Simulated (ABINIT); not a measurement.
# PbI2 (P-3m1): G0W0 with ABINIT, start to end

How does a plane-wave GW calculation on PbI2 (P-3m1) run from the first input to the gap?

Calculated with ABINIT 10.8.3; PBE and many-body steps on it, plane waves.

**1. Starting point**

It takes space group P-3m1 (No. 164, trigonal). The conventional cell has a = 4.555 Å, b = 4.555 Å, c = 6.977 Å, α = 90.00°, β = 90.00°, γ = 120.00°. Nearest to Pb lie 6 I at 3.21 Å. Nearest to I lie 3 Pb at 3.21 Å. Farther neighbours and most contacts between anions are not listed.

The cell and positions come from the Crystallography Open Database and are kept as given unless a step says otherwise. Spin-orbit coupling is left out unless a step names it.

**2. Ground state**

This step: ABINIT 10.8.3; DFT, PBE, plane waves, norm-conserving pseudopotentials.

The ground-state density comes first.

Input file run.abi:

```
acell 3*1.0 Angstrom
rprim 
  4.554999999978 0.000000000005 0.000000000000
  -2.277499999993 3.944745714217 0.000000000000
  0.000000000000 0.000000000000 6.977000000000
ntypat 2
znucl 82 53
natom 3
typat 1 2 2
xred 
  0.000000000000 0.000000000000 0.000000000000
  0.333333333333 0.666666666667 0.265000000000
  0.666666666667 0.333333333333 0.735000000000
pp_dirpath "pseudos"
pseudos "Pb.upf, I.upf"
ecut 34
ngkpt 3 3 4
nshiftk 1
shiftk 0 0 0
kptopt 1
chksymbreak 0
nband 41
occopt 1
tolvrs 1e-08
nstep 60
prtwf 0
optforces 0
optstress 0
indata_prefix "in"
outdata_prefix "out"
tmpdata_prefix "tmp"
```

Started as:

```console
OMP_NUM_THREADS=1 mpirun -n 8 abinit run.abi > log
```

Numbers of over 12 decimals in the logs are rounded to 6 here.

Log:

```text
.Version 10.8.3 of ABINIT. v10.8.2 released Aug 2026.

 Symmetries : space group P-3 m 1 (#164); Bravais hP (primitive hexag.)
================================================================================
 Values of the parameters that define the memory need of the present run
     intxc =       0    ionmov =       0      iscf =       7    lmnmax =       8
     lnmax =       8     mgfft =      72  mpssoang =       4    mqgrid =    3461
     natom =       3  nloc_mem =       1    nspden =       1   nspinor =       1
    nsppol =       1      nsym =      12    n1xccc =    2501    ntypat =       2
    occopt =       1   xclevel =       2
-    mband =          41        mffmem =           1         mkmem =           2
       mpw =        8022          nfft =      165888          nkpt =          10
================================================================================
  Rough estimation (10% accuracy) of disk space for files :
================================================================================

--------------------------------------------------------------------------------
------------- Echo of variables that govern the present computation ------------
--------------------------------------------------------------------------------
 -outvars: echo values of preprocessed input variables --------
            acell      1.8897261259E+00  1.8897261259E+00  1.8897261259E+00 Bohr

      chksymbreak           0
             ecut      3.40000000E+01 Hartree
-          fftalg         312

              ixc     -101130
              kpt      0.00000000E+00  0.00000000E+00  0.00000000E+00
                       3.33333333E-01  0.00000000E+00  0.00000000E+00
                       3.33333333E-01  3.33333333E-01  0.00000000E+00
                       0.00000000E+00  0.00000000E+00  2.50000000E-01
                       3.33333333E-01  0.00000000E+00  2.50000000E-01
                      -3.33333333E-01  0.00000000E+00  2.50000000E-01
                       3.33333333E-01  3.33333333E-01  2.50000000E-01
                       0.00000000E+00  0.00000000E+00  5.00000000E-01
                       3.33333333E-01  0.00000000E+00  5.00000000E-01
                       3.33333333E-01  3.33333333E-01  5.00000000E-01
         kptrlatt        3    0    0      0    3    0      0    0    4
          kptrlen      2.58231075E+01
P           mkmem           2
            natom           3
            nband          41
            ngfft          48      48      72
             nkpt          10
            nstep          60
             nsym          12
           ntypat           2
              occ      2.000000  2.000000  2.000000  2.000000  2.000000  2.000000
                       2.000000  2.000000  2.000000  2.000000  2.000000  2.000000
                       2.000000  2.000000  2.000000  2.000000  2.000000  2.000000
                       2.000000  2.000000  2.000000  2.000000  2.000000  2.000000
                       2.000000  2.000000  2.000000  2.000000  2.000000  2.000000
                       2.000000  2.000000  2.000000  2.000000  2.000000  2.000000
                       0.000000  0.000000  0.000000  0.000000  0.000000
        optforces           0
        optstress           0
            prtwf           0
            rprim      4.5550000000E+00  5.0000000000E-12  0.0000000000E+00
                      -2.2775000000E+00  3.9447457142E+00  0.0000000000E+00
[...]
spgroup         164

           tolvrs      1.00000000E-08

             xred      0.0000000000E+00  0.0000000000E+00  0.0000000000E+00
[...]
znucl       82.00000   53.00000

================================================================================

 chkinp: Checking input parameters for consistency.

================================================================================
== DATASET  1 ==================================================================
-   mpi_nproc: 8, omp_nthreads: 1 (-1 if OMP is not activated)
-    --> not optimal distribution: autoparal keyword recommended in input file <--

--- !DatasetInfo
iteration_state: {dtset: 1, }
dimensions: {natom: 3, nkpt: 10, mband: 41, nsppol: 1, nspinor: 1, nspden: 1, mpw: 8022, }
cutoff_energies: {ecut:  34.0, pawecutdg:  -1.0, }
electrons: {nelect:   7.20000000E+01, charge:   0.00000000E+00, occopt:   1.00000000E+00, tsmear:   1.00000000E-02, }

 Real(R)+Recip(G) space primitive vectors, cartesian coordinates (Bohr,Bohr^-1):
 R(1)=  8.6077025  0.0000000  0.0000000  G(1)=  0.1161750  0.0670737  0.0000000
 R(2)= -4.3038513  7.4544890  0.0000000  G(2)=  0.0000000  0.1341474  0.0000000
 R(3)=  0.0000000  0.0000000 13.1846192  G(3)=  0.0000000  0.0000000  0.0758460
 Unit cell volume ucvol=  8.4600459E+02 bohr^3
 Angles (23,13,12)=  9.00000000E+01  9.00000000E+01  1.20000000E+02 degrees

 getcut: wavevector=  0.0000  0.0000  0.0000  ngfft=  48  48  72
         ecut(hartree)=     34.000   => boxcut(ratio)=   2.08046

--- Pseudopotential description ------------------------------------------------
- Pb Generated using ONCVPSP code by D. R. Hamann
- 82.00000  22.00000  220131                  znucl, zion, pspdat
12 -101130 3 -1 1692                          pspcod,pspxc,lmax,lloc,mmax
     nproj     2     2     2     1
  pspatm : epsatm=   27.21822286
         --- l  ekb(1:nproj) -->
[...]
3    9.337611
 pspatm: atomic psp has been read  and splines computed

- I Generated using ONCVPSP code by D. R. Hamann
- 53.00000  25.00000  220131                  znucl, zion, pspdat
12 -101130 3 -1 1188                          pspcod,pspxc,lmax,lloc,mmax
     nproj     2     2     2     2
  pspatm : epsatm=   25.72445091
         --- l  ekb(1:nproj) -->
[...]
pspatm: atomic psp has been read  and splines computed

   5.66403298E+03                                ecore*ucvol(ha*bohr**3)
--------------------------------------------------------------------------------

_setup2: Arith. and geom. avg. npw (full set) are    8005.694    8005.687

================================================================================

--- !BeginCycle
iteration_state: {dtset: 1, }
solver: {iscf: 7, nstep: 60, nline: 4, wfoptalg: 0, }
tolerances: {tolvrs: 1.00E-08, }

     iter   Etot(hartree)      deltaE(h)  residm     vres2
 ETOT  1  -833.17011746263    -8.332E+02 9.715E-01 4.782E+02
 ETOT  2  -834.89802061943    -1.728E+00 4.525E-03 2.300E+01
 ETOT  3  -834.90237222769    -4.352E-03 1.840E-03 3.465E+00
 ETOT  4  -834.90314390228    -7.717E-04 2.371E-04 5.054E-01
 ETOT  5  -834.90319980005    -5.590E-05 1.903E-04 4.996E-02
 ETOT  6  -834.90320131218    -1.512E-06 4.015E-05 8.864E-03
 ETOT  7  -834.90320160464    -2.925E-07 4.655E-05 1.536E-03
 ETOT  8  -834.90320167308    -6.843E-08 9.349E-06 1.570E-04
 ETOT  9  -834.90320168012    -7.044E-09 1.202E-05 1.379E-05
 ETOT 10  -834.90320168058    -4.617E-10 2.304E-06 1.395E-07
 ETOT 11  -834.90320168056     2.524E-11 3.107E-06 2.844E-09

 At SCF step   11       vres2   =  2.84E-09 < tolvrs=  1.00E-08 =>converged.

--- !ResultsGS
iteration_state: {dtset: 1, }
comment   : Summary of ground state results
lattice_vectors:
- [  8.6077025,   0.0000000,   0.0000000, ]
- [ -4.3038513,   7.4544890,   0.0000000, ]
- [  0.0000000,   0.0000000,  13.1846192, ]
lattice_lengths: [   8.60770,    8.60770,   13.18462, ]
lattice_angles: [ 90.000,  90.000, 120.000, ] # degrees, (23, 13, 12)
lattice_volume:   8.4600459E+02
convergence: {deltae:  2.524E-11, res2:  2.844E-09, residm:  3.107E-06, diffor:  0.000E+00, }
etotal    :  -8.34903202E+02
entropy   :   0.00000000E+00
fermie    :   1.45742009E-01
cartesian_stress_tensor: null
pressure_GPa: null
xred      :
- [  0.0000E+00,   0.0000E+00,   0.0000E+00, Pb]
- [  3.3333E-01,   6.6667E-01,   2.6500E-01,  I]
- [  6.6667E-01,   3.3333E-01,   7.3500E-01,  I]
cartesian_forces: null
force_length_stats: {min: null, max: null, mean: null, }

 Integrated electronic density in atomic spheres:
 ------------------------------------------------
 Atom  Sphere_radius  Integrated_density
[...]
2        2.00000         20.72757426
    3        2.00000         20.72757426
================================================================================

 ----iterations are completed or convergence reached----

 Mean square residual over all n,k,spin=   96.952E-10; max=  31.074E-07
 reduced coordinates (array xred) for    3 atoms
       0.000000000000      0.000000000000      0.000000000000
       0.333333333333      0.666666666667      0.265000000000
       0.666666666667      0.333333333333      0.735000000000
 rms dE/dt=  0.0000E+00; max dE/dt=  0.0000E+00; dE/dt below (all hartree)
    1       0.000000000000      0.000000000000      0.000000000000
    2       0.000000000000      0.000000000000      0.000000000000
    3       0.000000000000      0.000000000000      0.000000000000

 cartesian coordinates (angstrom) at end:
    1      0.000000     0.000000     0.000000
    2     -2.67e-12     2.629830     1.848905
    3      2.277500     1.314915     5.128095
 length scales=  1.889726125908  1.889726125908  1.889726125908 bohr
              =  1.000000000000  1.000000000000  1.000000000000 angstroms
 prteigrs : about to open file out_EIG
 Fermi (or HOMO) energy (hartree) =   0.14574   Average Vxc (hartree)=  -0.31566
 Eigenvalues (hartree) for nkpt=  10  k points:
 kpt#   1, nband= 41, wtk=  0.02778, kpt=  0.0000  0.0000  0.0000 (reduced coord)
  -6.29121   -6.29118   -4.96336   -4.33295   -4.33292   -4.33264   -4.33264   -4.33261
  -4.33261   -2.82076   -2.82052   -2.82052   -1.46207   -1.46197   -1.46197   -1.46084
  -1.46084   -1.46049   -1.46049   -1.45981   -1.45926   -1.45926   -0.44671   -0.44671
  -0.44633   -0.44594   -0.44594   -0.30387   -0.27665   -0.10757    0.10345    0.10829
   0.10829    0.11160    0.11160    0.11956    0.23685    0.26997    0.26997    0.38184
   0.42296
 prteigrs : prtvol=0 or 1, do not print more k-points.

--- !EnergyTerms
iteration_state     : {dtset: 1, }
comment             : Components of total free energy in Hartree
kinetic             :  2.68706956003782E+02
hartree             :  3.12403015620964E+02
xc                  : -1.13202460945238E+02
Ewald energy        : -3.64183929011416E+02
psp_core            :  6.69503811814990E+00
local_psp           : -9.46641846907077E+02
non_local_psp       :  1.32002544027888E+00
total_energy        : -8.34903201680556E+02
total_energy_eV     : -2.27188734989358E+04
band_energy         : -1.37958410183036E+02

== END DATASET(S) ==============================================================
================================================================================

 -outvars: echo values of variables after computation  --------
           etotal     -8.3490320168E+02
            nband          41
             nkpt          10
          spgroup         164
 [... the other variables as echoed above ...]

 Calculation completed.
```

It took 44 s on 8 MPI ranks of Intel Xeon at 2.60GHz (Ice Lake), shared host; peak memory 0.87 GiB; 5.8 min of CPU time.

Numbers from this step:

```yaml
total_energy: -22718.8735 eV
gap: 2.234 eV
k_of_the_valence_top: 0, 0, 0.5
k_of_the_conduction_bottom: 0, 0, 0.5
least_direct_gap: 2.234 eV
```

The gap is direct, at (0.000, 0.000, 0.500).

(Continued in part 2 of 3.)

[Paths, hosts, dates, memory and timing lines, banners, echoed tables and standing remarks are left out of the program output.]

[Logs are printed without paths, hosts, clocks, repeated set-up lines and the standing remarks that a program may print on its own settings, such as how far it seeks lower states.]

[Runs of the session that timed out or met a known fault of the program may be left out.]

[Hosts, paths, dates, database ids (printed as entryN), source tags and the programs' standing remarks are cut or masked in the printed files.]

[G0W0 gaps are taken among the corrected bands and points alone; a level outside them can change the order at an edge.]

[Where the unnamed code stands beside ABINIT at settings called matched, ABINIT's density can come from a denser mesh and the files from another edition; pairs whose starting gaps differed by over 0.03 eV were left out, so agreement reads better than it is.]
